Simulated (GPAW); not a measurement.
# C: what the settings do to the optical spectrum

Aim: to see which settings the spectrum of C depends on, and what each costs.

Calculated with GPAW 26.7.0; DFT, PBE, plane-wave PAW (GPAW data sets), scalar-relativistic, RPA, optical limit.

## Step 1: Starting point

Symmetry: Fd-3m, No. 227, cubic system. Conventional cell: a = 3.567 Å, b = 3.567 Å, c = 3.567 Å, α = 90.00°, β = 90.00°, γ = 90.00°. Nearest to C lie 4 C at 1.54 Å.

Structure file:

```cif
data_structure
_symmetry_space_group_name_H-M 'P 1'
_symmetry_Int_Tables_number 1
_cell_length_a 2.5221
_cell_length_b 2.5221
_cell_length_c 2.5221
_cell_angle_alpha 60.000
_cell_angle_beta 60.000
_cell_angle_gamma 60.000
_cell_volume 11.34
loop_
_atom_site_label
_atom_site_type_symbol
_atom_site_fract_x
_atom_site_fract_y
_atom_site_fract_z
_atom_site_occupancy
C1 C 0.75000 0.75000 0.75000 1
C2 C 0.50000 0.50000 0.50000 1
```

## Step 2: Ground state

First the ground state: is it a metal or has it a gap?

This step: DFT, PBE, plane-wave PAW (GPAW data sets), scalar-relativistic, ground state (GPAW 26.7.0).

The input, gs.py:

```python
from ase import Atoms
from ase.dft.bandgap import bandgap
from gpaw import GPAW, PW, FermiDirac

atoms = Atoms(['C', 'C'],
              cell=[[0.000000000000, 1.783370000000, 1.783370000000],
                    [1.783370000000, 0.000000000000, 1.783370000000],
                    [1.783370000000, 1.783370000000, 0.000000000000]],
              scaled_positions=[[0.750000000000, 0.750000000000, 0.750000000000],
                                [0.500000000000, 0.500000000000, 0.500000000000]],
              pbc=[True, True, True])
atoms.calc = GPAW(mode=PW(500), xc='PBE', kpts={'size': (11, 11, 11), 'gamma': True},
                  occupations=FermiDirac(0.05), maxiter=150, txt='gs.txt')
print('energy (eV)', atoms.get_potential_energy())
print('Fermi level (eV)', atoms.calc.get_fermi_level())
print('valence electrons', atoms.calc.get_number_of_electrons())
print('gap (eV)', bandgap(atoms.calc, output=None)[0])
print('direct gap (eV)', bandgap(atoms.calc, direct=True, output=None)[0])
atoms.calc.write('gs.gpw')
```

The run is started by

```
$ OMP_NUM_THREADS=1 python gs.py
```

Numbers of over 12 decimals in the logs are rounded to 6 here.

What it wrote:

```text
__  _  _
 | _ |_)|_||  |
 |__||  | ||/\| - 26.7.0

Versions:
  Python: 3.12.14
  ASE:    3.29.0
  Numpy:  2.5.5
  Scipy:  1.18.1
  Libxc:  7.0.0

Input parameters:
  mode=PW(ecut=500.0),
  kpts=MonkhorstPack(size=(11, 11, 11), gamma=True),
  maxiter=150,
  occupations=Occupations(name='fermi-dirac', width=0.05, fixmagmom=False),
  xc=XC(name='PBE')

Diagonalizing LCAO Hamiltonian
Converting LCAO to pw mode

          C
[...]
|          6 |        17.666 |     0.000 |
|          7 |        25.405 |     0.000 |

Gap: 4.129 eV
Transition (v -> c):
  (s=0, k=0, n=3, [0.00, 0.00, 0.00]) -> (s=0, k=20, n=4, [0.36, 0.36, 0.00])
Direct/indirect transitions are different
Direct gap: 5.597 eV
Transition at: (s=0, k=0, n=3, [0.00, 0.00, 0.00])

--- standard output ---
energy (eV) -18.168857
Fermi level (eV) 13.851375
valence electrons 8.0
gap (eV) 4.128919
direct gap (eV) 5.596739
[key lines of the parts left out:]
Converged in 7 steps
Free energy:     -18.168857
dipole moment: (2.140847, 2.140847, 2.140847)  # |e|*Ang
```

It took 4.3 s on 1 thread of Arm Neoverse V1, shared host; peak memory 0.12 GiB.

This step gave:

| Quantity | Value |
| --- | --- |
| energy | -18.17 eV |
| Fermi energy | 13.85 eV |
| gap on the k-mesh | 4.129 eV |
| direct gap on the mesh | 5.597 eV |
| electrons | 8 |

There is a gap, 4.13 eV on this mesh (points off the mesh can give less), so no carriers' term is needed.

## Step 3: Bands for the response

The response needs many more empty bands than the density does.

This step: DFT, PBE, plane-wave PAW (GPAW data sets), scalar-relativistic, bands at fixed density (GPAW 26.7.0).

The input, nscf.py:

```python
from ase.dft.bandgap import bandgap
from gpaw import GPAW, FermiDirac

calc = GPAW('gs.gpw').fixed_density(kpts={'size': (17, 17, 17), 'gamma': True}, nbands=19, convergence={'bands': 13},
                                    occupations=FermiDirac(0.001), txt='nscf.txt')
print('gap (eV)', bandgap(calc, output=None)[0])
print('direct gap (eV)', bandgap(calc, direct=True, output=None)[0])
print('top band over the Fermi level (eV)', min(calc.get_eigenvalues(kpt=k)[12] for k in range(len(calc.get_ibz_k_points()))) - calc.get_fermi_level())
calc.write('full.gpw', mode='all')
```

The run is started by

```
$ OMP_NUM_THREADS=1 python nscf.py
```

What it wrote:

```text
Diagonalizing LCAO Hamiltonian
Converting LCAO to pw mode
convergence criteria:
- Maximum integral of absolute [eigenst]ate change: 4e-08 eV^2 / valence electron
maximum number of iterations: 150

SCF iterations
|iter     |      energy | eigst |  dens |
|iter:   1||             | +2.78 |       |
|iter:   2||             | +1.02 |       |
|iter:   3||             | -1.27 |       |
|iter:   4||             | -3.02 |       |
|iter:   5||             | -5.03 |       |
|iter:   6||             | -6.61 |       |
|iter:   7||             | -7.88c|       |
SCF steps: 7
  __  _  _
 | _ |_)|_||  |
 |__||  | ||/\| - 26.7.0

Versions:
  Python: 3.12.14
  ASE:    3.29.0
  Numpy:  2.5.5
  Scipy:  1.18.1
  Libxc:  7.0.0

Input parameters:
  mode=PW(ecut=500.0),
  convergence={'bands': 13},
  gpts=array([14, 14, 14]),
  kpts=MonkhorstPack(size=(17, 17, 17), gamma=True),
  maxiter=150,
  nbands=19,
  occupations=Occupations(name='fermi-dirac', width=0.001, fixmagmom=False),
  parallel={},
  xc=XC(name='PBE')

--- standard output ---
gap (eV) 4.132085
direct gap (eV) 5.596739
top band over the Fermi level (eV) 25.764189
```

It took 16 s on 1 thread; peak memory 0.15 GiB.

This step gave:

- gap on the k-mesh: 4.132 eV

## Step 4: Dielectric function, RPA

Transitions between filled and empty bands, summed over the zone, give the optical response, so mesh, band count and broadening shape it.

The induced potential is part of this response.

This step: DFT, PBE, plane-wave PAW (GPAW data sets), scalar-relativistic, RPA, optical limit (GPAW 26.7.0).

The input, df.py:

```python
from gpaw.response.df import DielectricFunction

df = DielectricFunction('full.gpw', frequencies={'type': 'nonlinear', 'domega0': 0.03, 'omega2': 8},
                        ecut=60,
                        eta=0.2,
                        nbands=13,
                        txt='df.txt')
for direction in ['x']:
    df.get_dielectric_function(xc='RPA', direction=direction, filename=f'df_{direction}.csv')
```

The run is started by

```
$ OMP_NUM_THREADS=1 python df.py
```

What it wrote:

```text
Using integrator: PointIntegrator
NonLinearFrequencyDescriptor(from 0.000 to 64.253 eV, 496 points)
Nonperiodic BCs:  [False False False]
Using integrator: PointIntegrator
NonLinearFrequencyDescriptor(from 0.000 to 64.253 eV, 496 points)
Nonperiodic BCs:  [False False False]

Calculating chi0 body with:
    Ground state adapter containing:
    Number of spins: 1
    Number of kpoints: 4913
    Number of irreducible kpoints: 165
    Number of completely occupied states: 4
    Number of partially occupied states: 4

    Linear response parametrization:
    q_c: [0.0, 0.0, 0.0]
[...]
Calculating chi0 optical extensions with:
    Ground state adapter containing:
    Number of spins: 1
    Number of kpoints: 4913
    Number of irreducible kpoints: 165
    Number of completely occupied states: 4
    Number of partially occupied states: 4

    Linear response parametrization:
    Number of frequency points: 496
    Planewave cutoff: 60.0
    Number of bands: 13
    Number of planewaves: 15
    Broadening (eta): 0.2
Integrating chi0 head and wings.

Symmetries of q_c:
    Direct symmetries (Uq -> q): 24
    Indirect symmetries (TUq -> q): 24
In total 48 allowed symmetries.

165 groups of equivalent kpoints. 96.641563% reduction.

Integral kind: spectral function wings
```

Elapsed: 3.4 s, on 1 thread; peak memory 0.16 GiB.

Read-outs, printed or worked out from the files:

* electronic dielectric constant ε∞, mean over x, y and z (by symmetry where fewer were run): 5.776
* main peak of Im epsilon, first axis: 11.69 eV

The Im ε, E ∥ x has structure finer than the step of the table below, so its rows give means over 0.5 eV, whole bins alone (the curve runs from 0 to 21.9 eV). Peaks (eV: height): 11.10: 19.5, 11.71: 19.5, 13.60: 8.57.

Values under the direct gap are tails of Lorentzian lines. The Im ε, E ∥ x by photon energy; means over each step:

photon energy (eV), Im ε, E ∥ x and a bar:
```
      0.5        0.0 
      1.0        0.0 
      1.5        0.0 
      2.0        0.0 
      2.5        0.1 
      3.0        0.1 
      3.5        0.1 
      4.0        0.1 
      4.5        0.2 
      5.0        0.3 
      5.5        0.6 #
      6.0        1.7 ###
      6.5        2.3 ####
      7.0        2.8 #####
      7.5        3.4 ######
      8.0        3.8 ######
      8.5        4.4 #######
      9.0        5.1 #########
      9.5        6.0 ##########
     10.0        7.4 #############
     10.5       10.7 ##################
     11.0       17.3 ##############################
     11.5       17.5 ##############################
     12.0       13.5 #######################
     12.5        7.0 ############
     13.0        6.5 ###########
     13.5        8.1 ##############
     14.0        6.2 ###########
     14.5        4.6 ########
     15.0        3.7 ######
     15.5        3.7 ######
     16.0        3.7 ######
     16.5        3.4 ######
     17.0        2.6 ####
     17.5        2.0 ###
     18.0        1.6 ###
     18.5        1.6 ###
     19.0        1.7 ###
     19.5        1.3 ##
     20.0        1.1 ##
     20.5        0.8 #
     21.0        0.8 #
     21.5        1.2 ##
```

## Step 5: ALDA kernel

ALDA on top of RPA lets exchange and correlation respond too.

This step: DFT, PBE, plane-wave PAW (GPAW data sets), scalar-relativistic, linear-response TDDFT with the ALDA kernel, optical limit (GPAW 26.7.0).

df.py: that of step 4 with these lines changed.

```diff
@@ -8,2 +8,2 @@
 for direction in ['x']:
-    df.get_dielectric_function(xc='RPA', direction=direction, filename=f'df_{direction}.csv')
+    df.get_dielectric_function(xc='ALDA', direction=direction, filename=f'df_{direction}.csv')
```

The run is started by

```
$ OMP_NUM_THREADS=1 python df.py
```

What it wrote:

```text
Using integrator: PointIntegrator
NonLinearFrequencyDescriptor(from 0.000 to 64.253 eV, 496 points)
Nonperiodic BCs:  [False False False]
Using integrator: PointIntegrator
NonLinearFrequencyDescriptor(from 0.000 to 64.253 eV, 496 points)
Nonperiodic BCs:  [False False False]

Calculating chi0 body with:
    Ground state adapter containing:
    Number of spins: 1
    Number of kpoints: 4913
    Number of irreducible kpoints: 165
    Number of completely occupied states: 4
    Number of partially occupied states: 4

    Linear response parametrization:
    q_c: [0.0, 0.0, 0.0]
[...]
Calculating chi0 optical extensions with:
    Ground state adapter containing:
    Number of spins: 1
    Number of kpoints: 4913
    Number of irreducible kpoints: 165
    Number of completely occupied states: 4
    Number of partially occupied states: 4

    Linear response parametrization:
    Number of frequency points: 496
    Planewave cutoff: 60.0
    Number of bands: 13
    Number of planewaves: 15
    Broadening (eta): 0.2
Integrating chi0 head and wings.

Symmetries of q_c:
    Direct symmetries (Uq -> q): 24
    Indirect symmetries (TUq -> q): 24
In total 48 allowed symmetries.

165 groups of equivalent kpoints. 96.641563% reduction.

Integral kind: spectral function wings
```

It took 3.7 s on 1 thread; peak memory 0.2 GiB.

Read-outs, printed or worked out from the files:

```
electronic dielectric constant ε∞, mean over x, y and z (by symmetry where fewer were run) : 5.826
main peak of Im epsilon, first axis                                                        : 11.07 eV
```

The Im ε has structure finer than the step of the table below, so its rows give means over 0.5 eV, whole bins alone (the curve runs from 0 to 21.9 eV). Peaks (eV: height): base run 11.10: 19.5, 11.71: 19.5, 13.60: 8.57; ALDA kernel 11.10: 19.8, 11.71: 19.6.

The runs together. The Im ε by photon energy; means over each step:

| photon energy (eV) | base run | ALDA kernel |
| --- | --- | --- |
| 0.5 | 0.00867 | 0.00881 |
| 1.0 | 0.0177 | 0.0180 |
| 1.5 | 0.0274 | 0.0278 |
| 2.0 | 0.0383 | 0.0389 |
| 2.5 | 0.0510 | 0.0519 |
| 3.0 | 0.0667 | 0.0678 |
| 3.5 | 0.0871 | 0.0886 |
| 4.0 | 0.116 | 0.118 |
| 4.5 | 0.162 | 0.165 |
| 5.0 | 0.260 | 0.266 |
| 5.5 | 0.638 | 0.651 |
| 6.0 | 1.73 | 1.76 |
| 6.5 | 2.35 | 2.40 |
| 7.0 | 2.83 | 2.90 |
| 7.5 | 3.36 | 3.43 |
| 8.0 | 3.75 | 3.84 |
| 8.5 | 4.39 | 4.48 |
| 9.0 | 5.08 | 5.20 |
| 9.5 | 6.03 | 6.15 |
| 10.0 | 7.44 | 7.60 |
| 10.5 | 10.7 | 10.9 |
| 11.0 | 17.3 | 17.6 |
| 11.5 | 17.5 | 17.7 |
| 12.0 | 13.5 | 13.4 |
| 12.5 | 7.03 | 7.03 |
| 13.0 | 6.48 | 6.51 |
| 13.5 | 8.10 | 8.10 |
| 14.0 | 6.25 | 6.24 |
| 14.5 | 4.62 | 4.62 |
| 15.0 | 3.70 | 3.71 |
| 15.5 | 3.70 | 3.71 |
| 16.0 | 3.73 | 3.73 |
| 16.5 | 3.43 | 3.42 |
| 17.0 | 2.63 | 2.61 |
| 17.5 | 2.04 | 2.03 |
| 18.0 | 1.62 | 1.61 |
| 18.5 | 1.59 | 1.59 |
| 19.0 | 1.73 | 1.72 |
| 19.5 | 1.34 | 1.33 |
| 20.0 | 1.08 | 1.08 |
| 20.5 | 0.825 | 0.825 |
| 21.0 | 0.806 | 0.813 |
| 21.5 | 1.20 | 1.21 |

ε∞ goes from 5.78 to 5.83 and the main peak, at 11.7 eV before, now lies at 11.1 eV (another peak of like height takes the lead), at about the same cost with the bands' step included (this step alone took 3.7 s, against 3.4 s).

## Step 6: Outcome

```yaml
electronic_dielectric_constant_eps_infinity_mean_over_x_y_and_z_by_symmetry_where_fewer_were_run_rpa: 5.78
main_peak_of_im_epsilon_first_axis: 11.7 eV
```

What this shows: ε∞ changes by under 1 % in “ALDA kernel”. On the mesh the gap is 4.13 eV and the least direct gap 5.60 eV, so on this mesh the band edges lie at different points. In the base spectrum excitons and phonon-assisted transitions are missing; PBE gaps are as a rule too small, which pulls the onset down and ε∞ up. The sum runs over mesh points, so small or evenly spaced maxima can still be ripples of the mesh.

[Machine, clock and banner lines and Python warnings are left out of the logs.]

[Logs are printed without paths, hosts, clocks, repeated set-up lines and the standing remarks that a program may print on its own settings, such as how far it seeks lower states.]

[Hosts, paths, dates, database ids (printed as entryN), source tags and the programs' standing remarks are cut or masked in the printed files.]
